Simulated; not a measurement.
# The substitutional impurity Ru_Al in Al2O3 (R-3c) at charge +1, part 2 of 2

One charge state (+1) of a substitutional impurity in Al2O3 (R-3c), run in a cell of 80 host atoms with 1 Al taken out and 1 Ru put in.

Plane-wave PAW DFT, PBEsol; relaxation and single points of a defect supercell at fixed charge in a uniform background.

So far: Set-up; Relaxing the atoms, PBEsol.

## (3) Single point

Level of this step: plane-wave PAW DFT, PBEsol; single point of a charged defect supercell on the structure relaxed with PBEsol; PAW set soft_1.

The relaxed structure is kept and the sampling changed to a 2×2×2 shifted mesh. This run also reports how far each state near the gap is spread.

The sampling is now a 2×2×2 shifted mesh.

qp1.point/input.yaml reads:

```yaml
crystal:
  checkpoint: "../qp1.relax_smeared.run"
  host: checkpoint
total_charge: 1
basis:
  ecutwfc: 420
  xc_grid: 2
hamiltonian:
  xc: pbesol
  pseudopotentials: { kind: paw, paw: { folder: soft_1 }, xc_functional: pbe }
kpoints:
  mp_grid: { grid: [2, 2, 2], shift: [0.5, 0.5, 0.5] }
scf:
  occupations: { method: fermi_dirac, width: 0.01 }
  max_iter: 60
output:
  forces: true
  eigenvalues: true
  charged_corrections:
    epsilon: [3.29, 3.29, 3.26]
    static_epsilon: [9.66, 9.66, 11.75]
    defect_position: [0.426023, 0.426023, 0.426023]
  eigenstates: { localisation: true }
  populations: true
checkpoint:
  read: "../qp1.relax_smeared.run"
  write: "../qp1.point.run"
  compress: false
  write_wavefunctions: false
  write_every: 100000
```

Launch:

```bash
> dft run input.yaml --threads 4 --pin off --max-ram 15073MiB --backend cpu --events-out ev --progress --plain --runs-dir out
```

Numbers of over 12 decimals in the logs are rounded to 6 here.

What it wrote:

```text
[...]
crystal.checkpoint: the structure is that of <dir>, a `relax` run, at its step 5: its result, under pbesol at a charge of 1 e; 80 atoms read, 0 with a starting moment; crystal.structure_sha256 for this input is
[...]
Crystal: 80 atoms, lattice volume = 684.717 Å³
Basis set: ecut = 420 eV, 13355 PW (Γ), exchange–correlation on 144×144×144 points (8 copies of the dense FFT grid, shifted against one another)
Bands: 278, of which v1, the nominal top of the filled ones, is band 198 counted from 1 (197 counted from 0)
Symmetry: 1 space group operations
[...]
k-points: 4 of 8 (time reversal used)
[...]
Stability of the state it starts from, as read at its close in the unpolarized treatment: not read negative (Ritz values of 1 − χ₀K, real part plus size of imaginary part, from 1.4 to 1.4, by its mixing steps under no symmetry)
[...]
iter 1 solved again at ethr=1.55e-5 eV; its pass at ethr=3.10e-3 eV (dr2=6.15e-2 eV) is discarded
[...]
SCF iter  16: F=-49125.520621 eV  HF=-49125.520621 eV  |F-HF|=6.50e-8  |Δ(HF+E_count)|=   3.78e-8  Δρ=5.29e-6  dr2=9.10e-8  ethr=2.53e-11  ⟨swp⟩=8.8  Hψ=3595  notcnv=0
SCF 1 converged in 16 iterations: F = -49125.520621 eV  dr2 = 9.10e-8
[...]
SCF converged after 16 iterations
Free energy (F): -49125.520621 eV
[...]
Internal energy: -49125.489374 eV  (E = F + TS)
E sigma→0 (E₀):  -49125.504997 eV
Entropy (-TS):   -0.031247 eV (-0.391 meV/atom)
Fermi energy:    9.260616 eV
[...]
--- Forces (eV/Å), atoms counted from 1 ---
  atom   1  Al    -0.00000275    -0.00070119     0.00921461
  atom   2  Ru     0.00054718     0.00115751    -0.04820091
  [... 15 atoms left out ...]
  atom  18  O      0.00054892    -0.00461626    -0.00691677
  [... 1 atom left out ...]
  atom  20  O     -0.00340834     0.00132264     0.03771852
  [... 4 atoms left out ...]
  atom  25  O     -0.00352098     0.00232431    -0.00605296
  atom  26  O      0.00229398     0.00279151     0.03578754
  [... 6 atoms left out ...]
  atom  33  Al     0.00774166     0.00660183     0.01545333
  [... 13 atoms left out ...]
  atom  47  O      0.00129137     0.00244640    -0.00421525
  [... 1 atom left out ...]
  atom  49  O     -0.00001242    -0.00326200     0.03694715
  [... 13 atoms left out ...]
  atom  63  Al     0.00101040    -0.01059515     0.01642761
  [... 17 atoms left out ...]
  max |Σ_I F_I| component: 2.36e-5 eV/Å
[...]
F Makov-Payne    = n/a  (the rows are of the electrons' constant alone; dft place-levels tells what screens the charge)
[...]
--- Band table (eV) ---
[...]
[... further k-points left out ...]
--- Löwdin populations: 80 sites ---
  site symbol       q [e]
     0     Al      1.7518
     1     Ru     14.6387
  [... 15 atoms left out ...]
    17      O      6.6870
  [... 1 atom left out ...]
    19      O      6.6698
  [... 4 atoms left out ...]
    24      O      6.6871
    25      O      6.6697
  [... 6 atoms left out ...]
    32     Al      1.7553
  [... 13 atoms left out ...]
    46      O      6.6872
  [... 1 atom left out ...]
    48      O      6.6699
  [... 13 atoms left out ...]
    62     Al      1.7552
  [... 17 atoms left out ...]
  spilling = 0.007605 (of n_electrons = 396.000000)
```

The job ended after 68 s (4 threads of Arm Neoverse V2, shared host; peak memory 3.6 GiB).

In the SCF lines HF is the Harris–Foulkes energy and dr2 the Hartree energy of the density residual, in eV; the loop may stop once dr2 is under the threshold and the program's other checks hold. Hψ counts applications of the Hamiltonian.

Under PBEsol at a 2×2×2 shifted mesh the largest force component on this structure is 0.05 eV/Å.

From eigenstates.tsv, first k-point; energies on the run's zero. The participation number counts the atoms that a state is spread over, of 80; bands count from 0.

| spin | band | energy (eV) | occupation | participation | largest share on | share |
| --- | --- | --- | --- | --- | --- | --- |
| both | 193 | 7.566 | 2.00 | 29.4 | O35 | 0.06 |
| both | 194 | 7.714 | 2.00 | 48.7 | O36 | 0.03 |
| both | 195 | 7.731 | 2.00 | 47.1 | O37 | 0.03 |
| both | 196 | 9.238 | 1.81 | 2.5 | Ru2 | 0.62 |
| both | 197 | 9.245 | 1.66 | 2.6 | Ru2 | 0.60 |
| both | 198 | 9.257 | 1.18 | 2.6 | Ru2 | 0.61 |
| both | 199 | 12.737 | 0.00 | 3.0 | Ru2 | 0.56 |
| both | 200 | 12.747 | 0.00 | 3.0 | Ru2 | 0.56 |
| both | 201 | 14.179 | 0.00 | 79.0 | Al1 | 0.02 |
| both | 202 | 15.653 | 0.00 | 77.8 | Al1 | 0.02 |
| both | 203 | 16.705 | 0.00 | 70.6 | Al1 | 0.03 |

Löwdin populations of the atoms near the centre, and their excess over far atoms of the same element, which can also hold differences between inequivalent host sites (the log counts sites from 0):

| atom | distance from the centre (Å) | electrons | excess |
| --- | --- | --- | --- |
| Ru2 | 0.06 | 14.639 | - |
| O26 | 1.92 | 6.670 | -0.100 |
| O20 | 1.93 | 6.670 | -0.100 |
| O49 | 1.93 | 6.670 | -0.100 |
| O25 | 2.04 | 6.687 | -0.083 |
| O47 | 2.04 | 6.687 | -0.083 |
| O18 | 2.04 | 6.687 | -0.083 |
| Al1 | 2.75 | 1.752 | 0.015 |

## (4) Results

```
charge                                                                 : +1
total moment                                                           : none, the run has no spin polarisation
energy over the lowest state of this charge, uncorrected               : 0.48 eV
energy gained in the first finished relaxation of this state as set up : 2.53 eV, from the randomly displaced start
largest displacement from the ideal sites                              : 0.09 Å
neighbours of Ru2                                                      : O 1.95, O 1.95, O 1.95, O 2.00, O 2.00, O 2.00 Å
correction by place-levels, image charge and alignment (PBEsol)        : 0.51 eV
move of Ru2 off its site                                               : 0.06 Å
states at the filling edge                                             : filled in part
```

What this shows: At charge +1 the cell relaxes by 2.53 eV from its start (a figure that depends in part on that start) in its first finished relaxation; after the last one (PBEsol) atoms stand up to 0.09 Å from the ideal sites. place-levels (PBEsol) holds charge +1 at 2 μB (lowest), 0 μB (0.47 eV over the lowest) and 4 μB (2.06 eV over the lowest), and puts (+2/+1) at 0.82 eV and (+1/0) at 1.93 eV above the valence top, with a gap of 6.04 eV. Another run of this charge, with another spin or start, lies 0.48 eV lower under PBEsol at a 2×2×2 shifted mesh, so this is not the ground state. The energy fell by 2.532 eV from the randomly displaced start; against the sites as typed, Al1 ends farthest off, by 0.09 Å, once the mean shift is taken out. Under PBEsol at a 2×2×2 shifted mesh, some levels at the filling edge are filled in part, under a smearing of 0.01 eV. Fixed occupations did not converge here, and a width of 0.01 eV did. Limits: PBEsol makes the gap too small and tends to spread out bound carriers; spin–orbit coupling, which can matter with heavy atoms, is left out.

[Logs are printed without paths, hosts, clocks, repeated set-up lines and the standing remarks that a program may print on its own settings, such as how far it seeks lower states.]

[Hosts, paths, dates, database ids (printed as entryN), source tags and the programs' standing remarks are cut or masked in the printed files.]

[A defect's name tells the site on which it was built; relaxed atoms can leave that site.]

[For some hosts the program warned that the k-mesh of the response run may be too coarse for force constants and the static dielectric constant; such warnings are not shown here.]
